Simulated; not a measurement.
# Ti_Al in AlN (P6_3mc), charge −1, part 2 of 2

Wanted: the geometry of Ti_Al at charge −1 in AlN (P6_3mc), and the states that it brings. We take a cell of 72 host atoms with 1 Al taken out and 1 Ti put in.

Plane-wave PAW DFT, r2SCAN; relaxation and single points of a defect supercell at fixed charge in a uniform background.

So far: Starting point; Relaxation, r2SCAN.

**2. Relaxation, r2SCAN (continued)**

Level of this step: plane-wave PAW DFT, r2SCAN; relaxation of all atoms of a defect supercell at fixed charge in a uniform background; PAW set soft_1.

Step by step:

| step | energy less that of the first step (eV) | largest force component (eV/Å) |
| --- | --- | --- |
| 1 | 0.0000 | 3.9741 |
| 2 | -2.3989 | 2.6074 |
| 3 | -3.4070 | 0.8715 |
| 4 | -3.5632 | 0.2143 |
| 5 | -3.5583 | 0.3109 |
| 6 | -3.5784 | 0.0616 |
| 7 | -3.5792 | 0.0251 |
| 8 | -3.5792 | 0.0100 |

Relaxation step 5 was tried and not accepted.

The atoms that moved most (Å, from the sites as typed, ahead of the random displacement, the mean shift of all atoms taken out):

```
atom      dx      dy      dz  length
 N43  -0.003   0.204  -0.059   0.212
 N11  -0.177  -0.099  -0.060   0.211
Ti34   0.004  -0.002  -0.208   0.208
 N35   0.171  -0.099  -0.059   0.206
 N40   0.003  -0.002   0.114   0.114
 N36   0.003  -0.002   0.049   0.049
Al33   0.034  -0.020  -0.007   0.040
Al41  -0.001   0.038  -0.005   0.038
```

The largest force component ends at 0.0100 eV/Å, within the tolerance of 0.02 eV/Å. The energy fell by 3.58 eV, counted from the randomly displaced start.

Neighbours of Ti34 at the end:

| atom | distance (Å) |
| --- | --- |
| N35 | 2.035 |
| N43 | 2.047 |
| N11 | 2.047 |
| N40 | 2.221 |
| N36 | 2.822 |
| Al33 | 2.930 |
| Al41 | 2.931 |
| Al9 | 2.931 |

**3. Single point on the relaxed structure**

The relaxed structure is kept and the sampling changed to a 2×2×2 shifted mesh. This run also reports how far each state near the gap is spread, and the spin density at the nuclei.

The sampling is now a 2×2×2 shifted mesh.

Input file qm1_M2.point/input.yaml:

```yaml
crystal:
  checkpoint: "../qm1_M2.relax_smeared.run"
  host: checkpoint
total_charge: -1
basis:
  ecutwfc: 500
  xc_grid: 2
hamiltonian:
  xc: r2scan
  pseudopotentials: { kind: paw, paw: { folder: soft_1 } }
kpoints:
  mp_grid: { grid: [2, 2, 2], shift: [0.5, 0.5, 0.5] }
magnetization:
  spin_polarized: true
  initial_magnetization: 2
  spin_locking: { lock_magnetization: hard }
scf:
  occupations: { method: fermi_dirac, width: 0.01 }
  max_iter: 100
output:
  forces: true
  eigenvalues: true
  charged_corrections:
    epsilon: [4.49, 4.49, 4.72]
    static_epsilon: [8.15, 8.15, 9.65]
    defect_position: [0.444444, 0.555556, 0.499602]
  eigenstates: { localisation: true }
  populations: true
  efg: {}
  band_densities: [{ bands: [v1, v1] }, { bands: [c1, c1] }]
  write_density: true
  write_potential: true
  volumetric_format: npy
  elf: true
checkpoint:
  read: "../qm1_M2.relax_smeared.run"
  write: "../qm1_M2.point.run"
  compress: false
  write_wavefunctions: false
  write_every: 100000
```

Started as:

```console
dft run input.yaml --threads 4 --pin off --max-ram 7536MiB --backend cpu --events-out ev --progress --plain --runs-dir out
```

Numbers of over 12 decimals in the logs are rounded to 6 here.

The log of the run:

```text
[...]
crystal.checkpoint: the structure is that of <dir>, a `relax` run, at its step 8: its result, under r2scan at a charge of -1 e; 72 atoms read, 1 with a starting moment; crystal.structure_sha256 for this input is
[...]
Crystal: 72 atoms, lattice volume = 748.907 Å³
Basis set: ecut = 500 eV, 18913 PW (Γ), exchange–correlation on 144×144×150 points (8 copies of the dense FFT grid, shifted against one another)
Bands: 222, of which v1, the nominal top of the filled ones, is band 149 counted from 1 (148 counted from 0)
Symmetry: 1 space group operations
[...]
k-points: 4 of 8 (time reversal used)
[...]
Stability of the state it starts from, as read at its close in the collinear treatment: not read, because the mixer in use, unlike msr1, does not test its closes by its own steps (another_mixer); its run was given moments
Starting moments: Σ|m| = 2 μB on 1 of 72 sites; this step starts from the density that it was given
[...]
SCF iter  10: F=-35376.622116 eV  HF=-35376.622116 eV  |F-HF|=5.22e-9  |Δ(HF+E_count)|=   1.18e-7  Δρ=1.92e-6 (↑1.92e-6 ↓1.69e-6)  dr2=5.93e-8  dr2_τ=4.53e-10  dr2_m=1.02e-9  M=2.000 μB ∫|m|=2.115 μB  ethr=3.36e-11  ⟨swp⟩=10.2  Hψ=9246  notcnv=0
SCF 1 converged in 10 iterations: F = -35376.622116 eV  dr2 = 5.93e-8
[...]
this state was not tested for a lower state beside it, because the mixer in use, unlike msr1, does not test its closes by its own steps (another_mixer; see scf.mixing.algorithm and scf.lower_state_search)
SCF converged after 10 iterations
Magnetization: 2.0000 μB (150.0000 up, 148.0000 down)
Absolute magnetization: 2.1148 μB (∫|ρ↑−ρ↓|, with the PAW one-centre terms)
[...]
Per-site moments (μB) at R_I (Å): [(0.0002465, 0.776563), (0.0019589, 0.755620), (0.000267642, 0.779453), [... 69 left out ...]
Free energy (F): -35376.622116 eV
[...]
Internal energy: -35376.622116 eV  (E = F + TS)
E sigma→0 (E₀):  -35376.622116 eV
Fermi energy:    11.826216 (↑ 11.826216, ↓ 9.825852) eV
[...]
--- Forces (eV/Å), atoms counted from 1 ---
  atom   1  Al     0.02414159    -0.00636147    -0.02686658
  atom   2  Al    -0.00830933    -0.00798980    -0.01201725
  [... 6 atoms left out ...]
  atom   9  Al     0.03758283    -0.02012931    -0.02810482
  [... 1 atom left out ...]
  atom  11  N      0.06606398    -0.00646308     0.03566884
  [... 1 atom left out ...]
  atom  13  Al     0.01546366    -0.02660723    -0.00424348
  [... 20 atoms left out ...]
  atom  34  Ti    -0.10480037     0.05540905    -0.02392012
  atom  35  N      0.09591198    -0.04847428     0.02925111
  atom  36  N     -0.04530591     0.02973593     0.02223607
  atom  37  Al     0.04699361    -0.02428219    -0.01148951
  [... 2 atoms left out ...]
  atom  40  N     -0.04891296     0.02741582    -0.00961028
  [... 2 atoms left out ...]
  atom  43  N      0.03696991    -0.05824569     0.02878823
  [... 1 atom left out ...]
  atom  45  Al     0.03023546    -0.00015090    -0.00264774
  [... 27 atoms left out ...]
  max |Σ_I F_I| component: 2.87e-2 eV/Å
--- PAW observables at the nuclei: V_zz in 10²¹ V/m², potentials from the cell's mean, atoms counted from 1 ---
  [... 16 lines on atoms farther from the defect left out ...]
  atom   9  Al V_zz =    +0.483077   η = 0.8311   by run symmetry: allowed
            electrostatic potential = -1231.100050 V   contact ρ = 10108.237365 e/Å³   contact ρ_s (e/Å³): all electrons +0.108474, valence +0.108578
  [... 2 lines on atoms farther from the defect left out ...]
  atom  11  N  V_zz =    -1.685733   η = 0.3673   by run symmetry: allowed
[...]
atom  13  Al V_zz =    -1.613064   η = 0.5316   by run symmetry: allowed
[...]
atom  34  Ti V_zz =    -0.358044   η = 0.8819   by run symmetry: allowed
[...]
atom  35  N  V_zz =    -1.773168   η = 0.3456   by run symmetry: allowed
[...]
atom  36  N  V_zz =    +0.906809   η = 0.0029   by run symmetry: allowed
[...]
atom  37  Al V_zz =    -1.661847   η = 0.4708   by run symmetry: allowed
[...]
atom  40  N  V_zz =    -0.367784   η = 0.0112   by run symmetry: allowed
[...]
atom  43  N  V_zz =    -1.690170   η = 0.3648   by run symmetry: allowed
[...]
atom  45  Al V_zz =    -1.613253   η = 0.5319   by run symmetry: allowed
[...]
F Makov-Payne    = n/a  (the rows are of the electrons' constant alone; dft place-levels tells what screens the charge)
[...]
--- Band table (eV; the first three rows and the last of 8) ---
[...]
[... further k-points left out ...]
--- Löwdin populations: 72 sites ---
  site symbol       q [e]    m [muB]
     0     Al      1.8734     0.0021
     1     Al      1.8899     0.0117
  [... 6 atoms left out ...]
     8     Al      1.8965     0.0123
  [... 1 atom left out ...]
    10      N      6.0641     0.0018
  [... 1 atom left out ...]
    12     Al      1.8896     0.0102
  [... 20 atoms left out ...]
    33     Ti     11.0739     1.7265
    34      N      6.0614     0.0013
    35      N      6.0539     0.0018
    36     Al      1.8893     0.0100
  [... 2 atoms left out ...]
    39      N      6.0657     0.0003
  [... 2 atoms left out ...]
    42      N      6.0641     0.0018
  [... 1 atom left out ...]
    44     Al      1.8896     0.0102
  [... 27 atoms left out ...]
  spilling = 0.008428 (of n_electrons = 298.000000)
--- Band densities, each state counted as filled ---
  window                                       electrons  max residual (eV)  cut levels
  bands: [v1, v1]                    1.000000 + 1.000000             2.8e-4           0
  bands: [c1, c1]                    1.000000 + 1.000000             2.5e-4           0
```

Elapsed: 3.5 min, on 4 threads of Arm Neoverse V1, shared host; peak memory 4.7 GiB; 14 min of CPU time.

In the SCF lines HF is the Harris–Foulkes energy and dr2 the Hartree energy of the density residual, in eV; the loop may stop once dr2 is under the threshold and the program's other checks hold. Hψ counts applications of the Hamiltonian.

Under r2SCAN at a 2×2×2 shifted mesh the largest force component on this structure is 0.10 eV/Å, so it isn't at rest in these settings.

From eigenstates.tsv, first k-point; energies on the run's zero. The participation number counts the atoms that a state is spread over, of 72; bands count from 0.

```
spin  band  energy (eV)  occupation  participation  largest share on  share
down   142        6.599        1.00           42.6               N40   0.05
down   143        6.648        1.00           40.1               N11   0.06
down   144        6.702        1.00           27.1               N43   0.13
down   145        6.803        1.00           21.7               N11   0.16
down   146        6.996        1.00            9.2               N40   0.29
down   147        7.068        1.00            8.3               N35   0.26
down   148       12.646        0.00           11.3              Ti34   0.27
down   149       12.874        0.00           16.4              Ti34   0.22
down   150       13.000        0.00           32.5              Ti34   0.13
down   151       13.049        0.00           25.5              Ti34   0.17
down   152       13.137        0.00           51.3              Ti34   0.08
  up   144        6.673        1.00           30.2               N43   0.11
  up   145        6.777        1.00           28.2               N11   0.13
  up   146        6.972        1.00           10.1               N40   0.27
  up   147        7.008        1.00            9.0               N35   0.25
  up   148       11.306        1.00            2.1              Ti34   0.69
  up   149       11.333        1.00            2.0              Ti34   0.70
  up   150       12.319        0.00            5.3              Ti34   0.42
  up   151       12.570        0.00            4.4              Ti34   0.47
  up   152       12.872        0.00           16.6              Ti34   0.21
  up   153       13.053        0.00           62.0              Ti34   0.04
  up   154       13.144        0.00           56.0              Ti34   0.05
```

Under r2SCAN at the first k-point of a 2×2×2 shifted mesh, the highest filled state is spin up, spread over 2 of 72 atoms, and the lowest empty one, 0.99 eV above it, is spin up, spread over 5 of 72 atoms.

Valence electrons by atom (Löwdin), nearest atoms first, with the excess over far atoms of the same element, which can also hold differences between inequivalent host sites (the log counts sites from 0):

```
atom  distance from the centre (Å)  electrons  excess
Ti34                          0.20     11.074       -
 N40                          2.02      6.066  -0.011
 N11                          2.09      6.064  -0.013
 N35                          2.10      6.061  -0.016
 N43                          2.10      6.064  -0.013
 N36                          3.03      6.054  -0.023
Al13                          3.06      1.890   0.018
Al45                          3.06      1.890   0.018
```

The largest moments in the atoms' spheres: Ti34 1.09, N43 0.01, N11 0.01, N35 0.00, N40 0.00, Al33 0.00 μB.

Isotropic hyperfine couplings from the contact spin densities (Fermi contact term with core polarisation, no dipolar part), the largest:

```
atom  isotope  distance from the centre (Å)  contact spin density (e/Å³)  A (MHz)
Ti34     47Ti                          0.20                       -0.966     18.1
Al33     27Al                          3.10                        0.117     10.1
 Al9     27Al                          3.09                        0.108      9.4
Al41     27Al                          3.09                        0.108      9.3
Al26     27Al                          3.12                        0.101      8.7
Al58     27Al                          3.13                        0.101      8.7
Al66     27Al                          3.13                       0.0994      8.6
 Al2     27Al                          3.12                       0.0994      8.6
Al10     27Al                          3.12                       0.0978      8.4
Al42     27Al                          3.12                       0.0978      8.4
```

Spin density in the ac plane at fractional y = 0.556, through the centre, with atoms of Al and N and Ti within 0.45 Å of it.

Ten even steps from '_' (0.0 e/Å³) to '@' (1.1 e/Å³), each cell a mean:
```
____________________________________________________
____________________________________________________
____________________________________________________
____________________________________________________
____________________________________________________
____________________________________________________
____________________________________________________
____________________________________________________
____________________________________________________
____________________________________________________
__________________..::......________________________
__________________..==####--________________________
____________________--@@%%::________________________
__________________..======--..______________________
____________________..____..________________________
____________________________________________________
____________________________________________________
____________________________________________________
____________________________________________________
____________________________________________________
____________________________________________________
____________________________________________________
____________________________________________________
____________________________________________________
```
Columns run along a (9.3 Å), rows up along c (10.0 Å). Atoms in or near the plane, at fractional coordinates: Al at (0.11, 0.50), N at (0.11, 0.19), Al at (0.11, 0.00), N at (0.11, 0.69), Ti at (0.45, 0.48), N at (0.45, 0.20), Al at (0.45, 0.00), N at (0.45, 0.70), Al at (0.78, 0.50), N at (0.78, 0.19), Al at (0.78, 0.00), N at (0.78, 0.69).

Valence density in the ac plane at fractional y = 0.556, through the centre, with atoms of Al and N and Ti within 0.45 Å of it. It is the smooth field of the valence electrons, not physical close to the nuclei.

Ten steps, logarithmic in the rise over the least value, from '0' (0 e/Å³) to '9' (11 e/Å³), each cell a mean:
```
31001233321001333320002333
22101233321012233321012333
21001122211001222211011222
11000111111111111110001111
12222111122332111112221111
24554311235654311234543211
35776421246776321356765312
36776421246775311257775311
24665310124554210235654211
12343200012332100123432100
11111110124554100111111111
21000121147997312210001222
31001232248997323321002333
22111233236875323321012333
21001122222332222211011222
10000111111111111110001111
11222111112222111112221111
24554311134554211234543211
35776421246775321246765312
36776421246775311257775311
24665310135654210245654211
13443200013332100123432100
11111111111111111111111111
21000222220001222210001222
```
Columns run along a (9.3 Å), rows up along c (10.0 Å). Atoms in or near the plane, at fractional coordinates: Al at (0.11, 0.50), N at (0.11, 0.19), Al at (0.11, 0.00), N at (0.11, 0.69), Ti at (0.45, 0.48), N at (0.45, 0.20), Al at (0.45, 0.00), N at (0.45, 0.70), Al at (0.78, 0.50), N at (0.78, 0.19), Al at (0.78, 0.00), N at (0.78, 0.69).

ELF in the ac plane at fractional y = 0.556, through the centre, with atoms of Al and N and Ti within 0.45 Å of it. It is the smooth field of the valence electrons, not physical close to the nuclei.

Values, 13 rows by 16 columns, each cell a mean:
```
0.60 0.08 0.12 0.64 0.73 0.70 0.22 0.05 0.47 0.73 0.73 0.42 0.04 0.27 0.71 0.73
0.31 0.10 0.11 0.34 0.50 0.36 0.14 0.10 0.23 0.46 0.47 0.22 0.08 0.17 0.43 0.52
0.35 0.48 0.48 0.32 0.14 0.32 0.54 0.58 0.48 0.21 0.19 0.41 0.50 0.45 0.25 0.15
0.79 0.58 0.63 0.75 0.23 0.66 0.70 0.44 0.80 0.40 0.43 0.80 0.48 0.75 0.61 0.25
0.66 0.71 0.73 0.62 0.16 0.45 0.72 0.69 0.67 0.26 0.31 0.74 0.67 0.76 0.45 0.17
0.25 0.43 0.42 0.23 0.15 0.15 0.30 0.31 0.24 0.13 0.17 0.31 0.46 0.37 0.20 0.18
0.50 0.06 0.07 0.53 0.57 0.20 0.66 0.66 0.47 0.30 0.63 0.30 0.06 0.16 0.66 0.70
0.53 0.11 0.17 0.54 0.60 0.27 0.42 0.46 0.30 0.43 0.62 0.40 0.07 0.27 0.63 0.67
0.19 0.16 0.15 0.19 0.28 0.20 0.18 0.19 0.17 0.25 0.25 0.15 0.15 0.16 0.24 0.31
0.64 0.70 0.71 0.57 0.17 0.52 0.73 0.69 0.71 0.31 0.30 0.68 0.69 0.72 0.46 0.18
0.77 0.49 0.57 0.73 0.23 0.62 0.69 0.42 0.78 0.38 0.41 0.78 0.37 0.71 0.59 0.24
0.49 0.80 0.78 0.42 0.10 0.29 0.70 0.79 0.55 0.15 0.18 0.60 0.82 0.72 0.29 0.10
0.27 0.11 0.10 0.32 0.47 0.39 0.11 0.11 0.21 0.45 0.44 0.18 0.13 0.12 0.38 0.44
```
Columns run along a (9.3 Å), rows up along c (10.0 Å). Atoms in or near the plane, at fractional coordinates: Al at (0.11, 0.50), N at (0.11, 0.19), Al at (0.11, 0.00), N at (0.11, 0.69), Ti at (0.45, 0.48), N at (0.45, 0.20), Al at (0.45, 0.00), N at (0.45, 0.70), Al at (0.78, 0.50), N at (0.78, 0.19), Al at (0.78, 0.00), N at (0.78, 0.69).

From the caveats of place-levels on the r2SCAN run of this state at a 2×2×2 shifted mesh, each cut to its opening words:

- charge −1 (2 μB): flagged: stability check not made

**4. Results**

| Item | Value |
| --- | --- |
| charge | −1 |
| total moment | 2.00 μB, locked in the input |
| energy gained in the first finished relaxation of this state as set up | 3.58 eV, from the randomly displaced start |
| largest displacement from the ideal sites | 0.21 Å |
| neighbours of Ti34 | N 2.04, N 2.05, N 2.05, N 2.22, N 2.82, Al 2.93, Al 2.93, Al 2.93 Å |
| correction by place-levels, image charge and alignment (r2SCAN) | 0.11 eV |
| move of Ti34 off its site | 0.21 Å |
| highest filled state at the first k-point | spin up, spread over 2 of 72 atoms |
| lowest empty state at the first k-point | 0.99 eV above it, spin up, spread over 5 of 72 atoms |
| largest contact hyperfine coupling | 18.1 MHz (47Ti, Ti34) |

At charge −1 the cell relaxes by 3.58 eV from its start (a figure that depends in part on that start) in its first finished relaxation; after the last one (r2SCAN) atoms stand up to 0.21 Å from the ideal sites; at the first k-point the highest filled state is spread over 2 of 72 atoms and the lowest empty one lies 0.99 eV above it. place-levels (r2SCAN) holds charge −1 at 2 μB (lowest) and 0 μB (0.77 eV over the lowest), and puts (0/−1) at 4.48 eV above the valence top, with a gap of 4.88 eV. The energy fell by 3.579 eV from the randomly displaced start; against the sites as typed, N43 ends farthest off, by 0.21 Å, once the mean shift is taken out. Against a neutral run at the same places, place-levels reads the difference in charge as narrow (0.72 Å where it is widest against the cell, wide from 1.40 Å); the carrier so read can be that of either run. Fixed occupations did not converge here, and a width of 0.01 eV did. What this leaves open: r2SCAN makes the gap too small and tends to spread out bound carriers; force components of up to 0.10 eV/Å remain in a run at the final settings.

[Logs are printed without paths, hosts, clocks, repeated set-up lines and the standing remarks that a program may print on its own settings, such as how far it seeks lower states.]

[Hosts, paths, dates, database ids (printed as entryN), source tags and the programs' standing remarks are cut or masked in the printed files.]

[A defect's name tells the site on which it was built; relaxed atoms can leave that site.]

[For some hosts the program warned that the k-mesh of the response run may be too coarse for force constants and the static dielectric constant; such warnings are not shown here.]
